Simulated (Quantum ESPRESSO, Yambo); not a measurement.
A convergence test on BeTe (F-43m).

```
Be Te
1.0
     0.00000    2.83146    2.83146
     2.83146    0.00000    2.83146
     2.83146    2.83146    0.00000
Be Te
1 1
Direct
  0.00000 0.00000 0.00000
  0.75000 0.75000 0.75000
```

The cell and positions are those that the Materials Project relaxed with its own functionals (PBE, PBE+U or r2SCAN), kept fixed. Spin-orbit coupling is left out unless a run names it.

Program: Yambo 5.3.0; PBE start, 4×4×4 mesh, Godby-Needs plasmon pole.

```csv
bands,screening cutoff (eV),gap on the mesh (eV)
149,210.9,2.844
549,210.9,2.941
149,353.7,2.840
```

Question: If the two steps added up, what gap would 549 bands at 353.7 eV give? Do they add up?

From the first row, the second adds +0.097 eV and the third −0.004 eV, so the sum predicts 2.844 +0.097 −0.004 = 2.937 eV. The run gave 2.945 eV, +0.008 eV from that. The steps nearly add up here.

Limits: not at the basis limit; no spin-orbit coupling; coarse k mesh.

Measured cost of this study's runs, whether or not they are used above (PBE, BeTe, 2 atoms, cutoff 88 Ry), all on 4 MPI ranks of Arm Neoverse V2, shared host:

| program | run | k-mesh | bands | wall time |
| --- | --- | --- | --- | --- |
| Quantum ESPRESSO's pw.x | SCF | 6×6×6 | – | 5.4 s |
| Quantum ESPRESSO's pw.x | states at fixed density | 4×4×4 | 549 | 82 s |

Each time is that of one step. Some steps read the files of earlier runs, which need not all be listed here.

[Paths, hosts, dates, memory and timing lines, banners, echoed tables and standing remarks are left out of the program output.]

[Logs are printed without paths, hosts, clocks, repeated set-up lines and the standing remarks that a program may print on its own settings, such as how far it seeks lower states.]

[Runs of the session that timed out or met a known fault of the program may be left out.]

[Hosts, paths, dates, database ids (printed as entryN), source tags and the programs' standing remarks are cut or masked in the printed files.]

[This study's Quantum ESPRESSO runs used version 7.5.]
